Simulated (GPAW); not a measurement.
# O K-edge XANES of O on a N site in Cu3N, part 2 of 3

Aim: near-edge spectra at the defect, next to it and farther off in O on a N site in Cu3N.

GPAW 26.7.0; X-ray absorption from dipole matrix elements to empty bands, plane-wave PAW PBE.

So far. Step 3 (The field without a hole): The mesh shows no gap, so the system is treated as a metal and the core electron is put at the Fermi level (neutral cell).

The database entry behind the starting cell differs from later determinations by our own check (0.1 to 0.3 % short, probably kX units), so it need not match the best structure at ambient conditions.

## (5) Spectrum with XCH, O atom 13

The holes are 6.6 Å apart. In GPAW the data set carries the hole's charge, so charge=0 means a charged cell and charge=-1 a neutral one. The excited electron is kept in the cell, where it fills the lowest empty states and screens the hole. After the field has converged, empty bands are computed with the density fixed and the dipole matrix elements are summed.

The absorber has 6 Cu at 1.94 Å (octahedral; the defect atom itself).

The input, xas.py:

```python
import numpy as np
from ase import Atoms
from ase.parallel import parprint, paropen
from gpaw import GPAW, PW, FermiDirac, Mixer, MixerDif, setup_paths
from gpaw.test import gen
setup_paths.insert(0, '.')
gen('O', name='fch1s', xcname='PBE', corehole=(1, 0, 1), write_xml=True)
from gpaw.mpi import world
world.barrier()

atoms = Atoms('Cu12ON3',
    cell=[[3.807, 3.807, 3.807],
     [-3.807, 3.807, -3.807],
     [-3.807, 3.807, 3.807]],
    scaled_positions=[[0, 0.7456662, 0.2543338],
     [0.5, 0.25, 0.25],
     [0, 0.2543338, 0.7456662],
     [0.5, 0.75, 0.75],
     [0.2543338, 0.2543338, 0],
     [0.7456662, 0.7456662, 0],
     [0.25, 0.75, 0.5],
     [0.75, 0.25, 0.5],
     [0.2543338, 0, 0.7456662],
     [0.75, 0.5, 0.75],
     [0.25, 0.5, 0.25],
     [0.7456662, 0, 0.2543338],
     [0, 0, 0],
     [0.5, 0.5, 0],
     [0, 0.5, 0.5],
     [0.5, 0, 0.5]],
    magmoms=[0.0, 0.0, 0.0, 0.0, 0.0, 0.0, 0.0, 0.0, 0.0, 0.0, 0.0, 0.0, 0.5, 0.0, 0.0, 0.0],
    pbc=True)
atoms.calc = calc = GPAW(legacy_gpaw=True, mode=PW(450), xc='PBE', setups={12: 'fch1s'},
    kpts={'size': (4, 4, 4), 'gamma': True}, occupations=FermiDirac(0.1),
    charge=-1, mixer=MixerDif(0.05, 8, 50), maxiter=150,
    convergence={'density': 0.0001}, txt='scf.txt')
energy = atoms.get_potential_energy() + calc.get_reference_energy()
ef = calc.get_fermi_level()
out = dict(energy=energy, fermi=ef, forces=atoms.get_forces().tolist(), magmoms=atoms.get_magnetic_moments().tolist())
parprint(f'all-electron energy {energy:.4f} eV, Fermi level {ef:.4f} eV')
ev = np.array([[calc.get_eigenvalues(k, s) for k in range(len(calc.get_ibz_k_points()))] for s in range(calc.get_number_of_spins())])
out['homo'], out['lumo'], out['counts'] = ev[ev < ef].max(), ev[ev > ef].min(), sorted(set((ev < ef).sum((0, 2)).tolist()))
out['filled'] = (ev[:, 0] < ef).sum(1).tolist()

from ase.units import Ha
from gpaw.xas import dipole_matrix_elements
nb = int(calc.get_number_of_electrons() / 2) + 105
top, nb = nb, nb + 8 + nb // 12
nscf = calc.fixed_density(kpts={'size': (5, 5, 5), 'gamma': True}, nbands=nb,
    convergence={'bands': top, 'eigenstates': 1e-5}, maxiter=60, txt='nscf.txt')
cell = atoms.cell.array
ops = [cell.T @ U.T @ np.linalg.inv(cell.T) for U in nscf.wfs.kd.symmetry.op_scc]
E = np.arange(-6, 28, 0.1)
fwhm = np.interp(E, [4, 25], [0.9, 3.5])
Y, X, zero, highest = 0, 0, 1e9, 1e9
for spin in range(nscf.get_number_of_spins()):
    wfs = nscf.wfs
    A = dipole_matrix_elements(wfs.setups[12])
    eps = np.zeros((wfs.kd.nibzkpts, nb))
    d = np.zeros((3, A.shape[1], wfs.kd.nibzkpts, nb), complex)
    for kpt in wfs.kpt_u:
        if kpt.s == spin and 12 in kpt.P_ani:
            eps[kpt.k] = kpt.eps_n * Ha
            d[:, :, kpt.k] = (kpt.weight * wfs.nspins / 2) ** 0.5 * np.inner(A, kpt.P_ani[12])
    world.sum(eps)
    world.sum(d)
    T = np.einsum('amkn,bmkn->abkn', d, d.conj()).real
    T = sum(np.einsum('ai,ijkn,bj->abkn', R, T, R) for R in ops) / len(ops)
    empty = eps > ef
    zero, highest = min(zero, eps[empty].min()), min(highest, eps[:, top - 1].min())
    lines = [(eps, T, empty)] if spin == 0 else lines + [(eps, T, empty)]
for eps, T, empty in lines:
    f = np.einsum('aakn->akn', T).reshape(3, -1)
    x = eps.ravel() - zero
    w = np.interp(x, E, fwhm) / 2.35482
    g = np.exp(-0.5 * ((E[:, None] - x) / w) ** 2) / (w * (2 * np.pi) ** 0.5)
    Y = Y + (f * empty.ravel()) @ g.T
    X = X + (f * ~empty.ravel()) @ g.T
out.update(E=E.round(2).tolist(), xas=Y.tolist(), xes=X.tolist(), zero=zero, valid=highest - zero, nk=len(eps), nb=nb)
for i in range(0, len(E), 10):
    parprint(f'{E[i]:7.2f}', *(f'{v:10.3e}' for v in Y[:, i]))
import json
with paropen('out.json', 'w') as f:
    json.dump(out, f)
```

The run is started by

```
> OMP_NUM_THREADS=1 mpirun -n 4 gpaw python xas.py
```

Numbers of over 12 decimals in the logs are rounded to 6 here.

Log:

```text
Input parameters:
  charge: -1
  convergence: {density: 0.0001}
  kpts: {gamma: True,
         size: (4, 4, 4)}
  maxiter: 150
  mixer: {backend: pulay,
          beta: 0.05,
          method: difference,
          nmaxold: 8,
          weight: 50}
  mode: {ecut: 450.000000,
         name: pw}
  occupations: {fixmagmom: False,
                name: fermi-dirac,
                width: 0.1}
  setups: {12: fch1s}
  xc: PBE

Initialize ...

[... PAW data sets ...]

Reference energy: -546188.639975  # eV

Spin-polarized calculation.
Initial magnetic moment: 0.500000

[... convergence settings ...]
Symmetries present (total): 48
  [... symmetry matrices ...]

64 k-points: 4 x 4 x 4 Monkhorst-Pack grid + [1/8,1/8,1/8]
8 k-points in the irreducible part of the Brillouin zone
       k-points in crystal coordinates                weights
   0:     0.00000000    0.00000000    0.00000000          1/64
   1:     0.25000000    0.00000000    0.25000000         12/64
   2:     0.25000000    0.25000000   -0.25000000          2/64
   3:     0.25000000    0.25000000    0.25000000          6/64
   4:     0.50000000    0.25000000    0.00000000         24/64
   5:     0.50000000    0.50000000    0.00000000          6/64
   6:     0.50000000    0.50000000    0.25000000         12/64
   7:     0.50000000    0.50000000    0.50000000          1/64

Wave functions: Plane wave expansion
  Cutoff energy: 450.000 eV
  Number of coefficients (min, max): 4753, 4874
  Pulay-stress correction: 0.000000 eV/Ang^3 (de/decut=0.000000)
  Using FFTW library
  Wavefunction extrapolation:
    Improved wavefunction reuse through dual PAW basis

Occupation numbers: Fermi-Dirac:
  width: 0.1000  # eV

Eigensolver
   Davidson(niter=2)

Densities:
  Coarse grid: 35*35*35 grid
  Fine grid: 70*70*70 grid
  Total Charge: 0.000000

Density mixing:
  Method: difference
  Backend: pulay
  Linear mixing parameter: 0.05
  old densities: 8
  Width of damping distribution: 1.1
  Damping of long wavelength oscillations: 50

[... Hamiltonian set-up ...]
Number of atoms: 16
Number of atomic orbitals: 124
Number of bands in calculation: 97
Number of valence electrons: 154
Bands to converge: occupied

... initialized

Initializing position-dependent things.

Density initialized from atomic densities
Creating initial wave functions:
  97 bands from LCAO basis set

                Cu
                    Cu
            CuCu   N    Cu

         Cu        Cu

           Cu       Cu
         N    Cu   N
                  Cu
         Cu      O

Atomic positions and initial magnetic moments

Positions:
   0 Cu    -3.807000    3.807000   -1.870502    ( 0.0000,  0.0000,  0.0000)
   1 Cu     0.000000    3.807000    1.903500    ( 0.0000,  0.0000,  0.0000)
   2 Cu    -3.807000    3.807000    1.870502    ( 0.0000,  0.0000,  0.0000)
   3 Cu    -3.807000    7.614000    1.903500    ( 0.0000,  0.0000,  0.0000)
   4 Cu    -0.000000    1.936498   -0.000000    ( 0.0000,  0.0000,  0.0000)
   5 Cu    -0.000000    5.677502   -0.000000    ( 0.0000,  0.0000,  0.0000)
   6 Cu    -3.807000    5.710500    0.000000    ( 0.0000,  0.0000,  0.0000)
[...]
13 N      0.000000    3.807000    0.000000    ( 0.0000,  0.0000,  0.0000)
  14 N     -3.807000    3.807000    0.000000    ( 0.0000,  0.0000,  0.0000)
  15 N      0.000000    3.807000    3.807000    ( 0.0000,  0.0000,  0.0000)

Unit cell:
           periodic     x           y           z      points  spacing
  1. axis:    yes    3.807000    3.807000    3.807000    35     0.1538
  2. axis:    yes   -3.807000    3.807000   -3.807000    35     0.1538
  3. axis:    yes   -3.807000    3.807000    3.807000    35     0.1538

  Lengths:   6.593917   6.593917   6.593917
  Angles:   70.528779  70.528779 109.471221

Effective grid spacing dv^(1/3) = 0.1727

iter:   1  -113.969145                   +0.5069
[...]
iter:  15   -87.720430c  -4.77  -3.58    -0.1862
iter:  16   -87.720545c  -4.83  -3.74    -0.1868
iter:  17   -87.720205c  -5.18  -3.84    -0.1875
iter:  18   -87.720215c  -6.75  -4.38c   -0.1876
iter:  19   -87.720214c  -7.63c -4.47c   -0.1876

Converged after 19 iterations.

Dipole moment: (-0.000000, -0.000000, -0.000000) |e|*Ang

Total magnetic moment: (0.000000, 0.000000, -0.187612)
Local magnetic moments:
   0 Cu ( 0.000000,  0.000000, -0.007415)
   1 Cu ( 0.000000,  0.000000,  0.001586)
   2 Cu ( 0.000000,  0.000000, -0.007415)
   3 Cu ( 0.000000,  0.000000,  0.001586)
   4 Cu ( 0.000000,  0.000000, -0.007415)
   5 Cu ( 0.000000,  0.000000, -0.007415)
   6 Cu ( 0.000000,  0.000000,  0.001586)
   7 Cu ( 0.000000,  0.000000,  0.001586)
   8 Cu ( 0.000000,  0.000000, -0.007415)
   9 Cu ( 0.000000,  0.000000,  0.001586)
  10 Cu ( 0.000000,  0.000000,  0.001586)
  11 Cu ( 0.000000,  0.000000, -0.007415)
  12 O  ( 0.000000,  0.000000, -0.153353)
  13 N  ( 0.000000,  0.000000, -0.000928)
  14 N  ( 0.000000,  0.000000, -0.000928)
  15 N  ( 0.000000,  0.000000, -0.000928)

Energy contributions relative to reference atoms: (reference = -546188.639975)

Kinetic:        -35.205880
Potential:      +13.295434
External:        +0.000000
XC:             -66.975427
Entropy (-ST):   -0.083175
Local:           +1.207247
SIC:             +0.000000
--------------------------
Free energy:    -87.761802
Extrapolated:   -87.720214

Spin contamination: 0.485388 electrons
Showing only first 2 kpts
                      Up                     Down
 Kpt  Band  Eigenvalues  Occupancy  Eigenvalues  Occupancy
  0    75      4.58264    1.00000      4.57295    1.00000
  0    76      5.46347    0.99961      5.26888    0.99994
  0    77      5.73618    0.99400      5.72799    0.99447
  0    78      5.73755    0.99391      5.72905    0.99441

  1    75      4.83979    1.00000      4.82580    1.00000
  1    76      5.83233    0.98445      5.64967    0.99746
  1    77      6.45409    0.11207      6.42203    0.14814
  1    78      6.59792    0.02908      6.59140    0.03098

Fermi level: 6.24711

No gap
No difference between direct/indirect transitions

Forces in eV/Ang:
  0 Cu   -0.00000   -0.00000    1.28934
  1 Cu    0.00000    0.00000   -0.00000
  2 Cu    0.00000    0.00000   -1.28934
  3 Cu   -0.00000    0.00000   -0.00000
  4 Cu   -0.00000    1.28934    0.00000
  5 Cu    0.00000   -1.28934   -0.00000
  6 Cu    0.00000    0.00000    0.00000
[...]
13 N     0.00000    0.00000    0.00000
 14 N    -0.00000    0.00000    0.00000
 15 N     0.00000    0.00000    0.00000
Scalar-relativistic atomic PBE calculation for O (Oxygen, Z=8)
Core hole in 1s state (1s occupation: 1.0)
300 radial gridpoints.
|------------------------------------------------|
|------------------------------------------------|
[... the atom generator's iteration count ...]

Energy contributions:
-------------------------
Kinetic:      +54.482386
XC:            -6.221029
Potential:   -102.872811
-------------------------
Total:        -54.611454

state      eigenvalue         ekin         rmax
-----------------------------------------------
1s^1.0 :   -21.894578    30.998381        0.126
2s^2.0 :    -1.608483     4.112072        0.796
2p^4.0 :    -1.062351     3.814965        0.685
-----------------------------------------------
(units: Bohr and Hartree)

Generating PAW setup
Kinetic energy of the core from tauc = 31.023928
Cutoffs:
rc(s)=1.300
rc(p)=1.130
rc(d)=1.170
rc(vbar)=1.300
rc(comp)=1.260
rc(nct)=1.300

Kinetic energy of the core states: 30.998381
Charge: 1.0
Core electrons: 1.0
Valence electrons: 6.0
Pseudo-core charge: 0.000187
Shape function alpha=6.299
Pseudo-electron charge 5.288669
state    eigenvalue         norm
--------------------------------
2s(2) :    -1.608483     1.066038
*s    :    -0.608483
2p(4) :    -1.062351     0.789101
*p    :    -0.062351
*d    :     0.000000
--------------------------------

Diagonalizing with gridspacing h=0.050

state   all-electron     PAW
-------------------------------
2s:      -1.608483    -1.609927
2p:      -1.062351    -1.068630
*d:                   -0.061610
*f:                   -0.013338
-------------------------------
all-electron energy -546276.3602 eV, Fermi level 6.2471 eV
  -6.00  1.512e-60  1.512e-60  1.512e-60
  -5.00  5.277e-44  5.277e-44  5.277e-44
  -4.00  1.974e-30  1.974e-30  1.974e-30
  -3.00  7.959e-20  7.959e-20  7.959e-20
  -2.00  3.540e-12  3.540e-12  3.540e-12
  -1.00  2.003e-07  2.003e-07  2.003e-07
  -0.00  5.392e-05  5.392e-05  5.392e-05
[...]
25.00  6.448e-05  6.448e-05  6.448e-05
  26.00  6.809e-05  6.809e-05  6.809e-05
  27.00  8.089e-05  8.089e-05  8.089e-05
```

The job ended after 3.5 min (4 MPI ranks of Arm Neoverse V2, shared host; peak memory 0.58 GiB; 14 min of CPU time).

The O K spectrum, O atom 13, excited-electron core hole (neutral cell) (energy from the lowest empty level; intensity scaled to a mean of 1 over the first 20 eV):

```
E (eV)  intensity
  -2.0       0.00
  -1.5       0.00
  -1.0       0.00
  -0.5       0.04
   0.0       0.39
   0.5       2.05
   1.0       3.59
   1.5       2.38
   2.0       1.89
   2.5       1.44
   3.0       0.95
   3.5       0.91
   4.0       0.85
   4.5       0.98
   5.0       1.44
   5.5       1.69
   6.0       1.36
   6.5       0.90
   7.0       0.50
   7.5       0.27
   8.0       0.20
   8.5       0.20
   9.0       0.23
   9.5       0.30
  10.0       0.38
  10.5       0.48
  11.0       0.60
  11.5       0.72
  12.0       0.84
  12.5       0.95
  13.0       1.08
  13.5       1.20
  14.0       1.27
  14.5       1.28
  15.0       1.23
  15.5       1.13
  16.0       1.02
  16.5       0.92
  17.0       0.83
  17.5       0.76
  18.0       0.70
  18.5       0.65
  19.0       0.61
  19.5       0.58
  20.0       0.55
  20.5       0.54
  21.0       0.53
  21.5       0.53
  22.0       0.53
  22.5       0.53
  23.0       0.53
  23.5       0.51
  24.0       0.49
  24.5       0.47
  25.0       0.46
  25.5       0.47
  26.0       0.49
  26.5       0.53
  27.0       0.58
```

Main maxima below 24 eV (height): 1.0 eV (3.59), 5.4 eV (1.70) and 14.3 eV (1.29). A K edge sees empty p states on the absorber.

The total-energy difference is 531.96 eV. The functional leaves an error of a few eV in such absolute values.

## (6) Reference energy of the cell

The absorbing element, whose data set is made anew, changes for the next run, so it gets a reference energy of its own.

The input, scf.py:

```python
import numpy as np
from ase import Atoms
from ase.parallel import parprint, paropen
from gpaw import GPAW, PW, FermiDirac, Mixer, MixerDif, setup_paths
from gpaw.test import gen
setup_paths.insert(0, '.')
gen('Cu', name='nch1s', xcname='PBE', corehole=(1, 0, 0), write_xml=True)
from gpaw.mpi import world
world.barrier()

atoms = Atoms('Cu12ON3',
    cell=[[3.807, 3.807, 3.807],
     [-3.807, 3.807, -3.807],
     [-3.807, 3.807, 3.807]],
    scaled_positions=[[0, 0.7456662, 0.2543338],
     [0.5, 0.25, 0.25],
     [0, 0.2543338, 0.7456662],
     [0.5, 0.75, 0.75],
     [0.2543338, 0.2543338, 0],
     [0.7456662, 0.7456662, 0],
     [0.25, 0.75, 0.5],
     [0.75, 0.25, 0.5],
     [0.2543338, 0, 0.7456662],
     [0.75, 0.5, 0.75],
     [0.25, 0.5, 0.25],
     [0.7456662, 0, 0.2543338],
     [0, 0, 0],
     [0.5, 0.5, 0],
     [0, 0.5, 0.5],
     [0.5, 0, 0.5]],
    magmoms=[0.0, 0.0, 0.0, 0.0, 0.0, 0.0, 0.0, 0.0, 0.0, 0.0, 0.0, 0.0, 0.5, 0.0, 0.0, 0.0],
    pbc=True)
atoms.calc = calc = GPAW(legacy_gpaw=True, mode=PW(450), xc='PBE', setups={0: 'nch1s'},
    kpts={'size': (4, 4, 4), 'gamma': True}, occupations=FermiDirac(0.1),
    charge=0, mixer=MixerDif(0.05, 8, 50), maxiter=150,
    convergence={'density': 0.0001}, txt='scf.txt')
energy = atoms.get_potential_energy() + calc.get_reference_energy()
ef = calc.get_fermi_level()
out = dict(energy=energy, fermi=ef, forces=atoms.get_forces().tolist(), magmoms=atoms.get_magnetic_moments().tolist())
parprint(f'all-electron energy {energy:.4f} eV, Fermi level {ef:.4f} eV')
ev = np.array([[calc.get_eigenvalues(k, s) for k in range(len(calc.get_ibz_k_points()))] for s in range(calc.get_number_of_spins())])
out['homo'], out['lumo'], out['counts'] = ev[ev < ef].max(), ev[ev > ef].min(), sorted(set((ev < ef).sum((0, 2)).tolist()))
out['filled'] = (ev[:, 0] < ef).sum(1).tolist()
import json
with paropen('out.json', 'w') as f:
    json.dump(out, f)
```

The run is started by

```
> OMP_NUM_THREADS=1 mpirun -n 4 gpaw python scf.py
```

Log:

```text
Input parameters:
  convergence: {density: 0.0001}
  kpts: {gamma: True,
         size: (4, 4, 4)}
  maxiter: 150
  mixer: {backend: pulay,
          beta: 0.05,
          method: difference,
          nmaxold: 8,
          weight: 50}
  mode: {ecut: 450.000000,
         name: pw}
  occupations: {fixmagmom: False,
                name: fermi-dirac,
                width: 0.1}
  setups: {0: nch1s}
  xc: PBE

[...]
*s    :     0.830641
4p(0) :    -0.025646     1.001365
*p    :     0.974354
3d(10):    -0.185175     0.276023
*d    :     0.814825
--------------------------------

Diagonalizing with gridspacing h=0.050

state   all-electron     PAW
-------------------------------
4s:      -0.169359    -0.169444
4p:      -0.025646    -0.025509
3d:      -0.185175    -0.185614
*f:                    0.070264
-------------------------------
all-electron energy -546808.3223 eV, Fermi level 6.2689 eV
[key lines of the parts left out:]
Converged after 18 iterations.
Dipole moment: (-0.000000, -0.000000, -0.000000) |e|*Ang
Free energy:    -64.931776
Fermi level: 6.26890
```

Wall time 2.5 min (4 MPI ranks); peak memory 0.6 GiB; 10 min of CPU time.

Reference energy: -546808.322 eV with the cores included.

(Continued in part 3 of 3.)

[Banner, clock and machine lines of the logs are left out without a mark of their own.]

[Logs are printed without paths, hosts, clocks, repeated set-up lines and the standing remarks that a program may print on its own settings, such as how far it seeks lower states.]

[Hosts, paths, dates, database ids (printed as entryN), source tags and the programs' standing remarks are cut or masked in the printed files.]

[Lists of maxima count a maximum above −3 eV only where it reaches 4 % of the highest in the window and stands out from its surroundings by 2 % of it (1.5 % where it reaches 55 %); shoulders and weaker maxima are passed over, and of the rest the first, up to two pre-edge ones and the few strongest are named.]
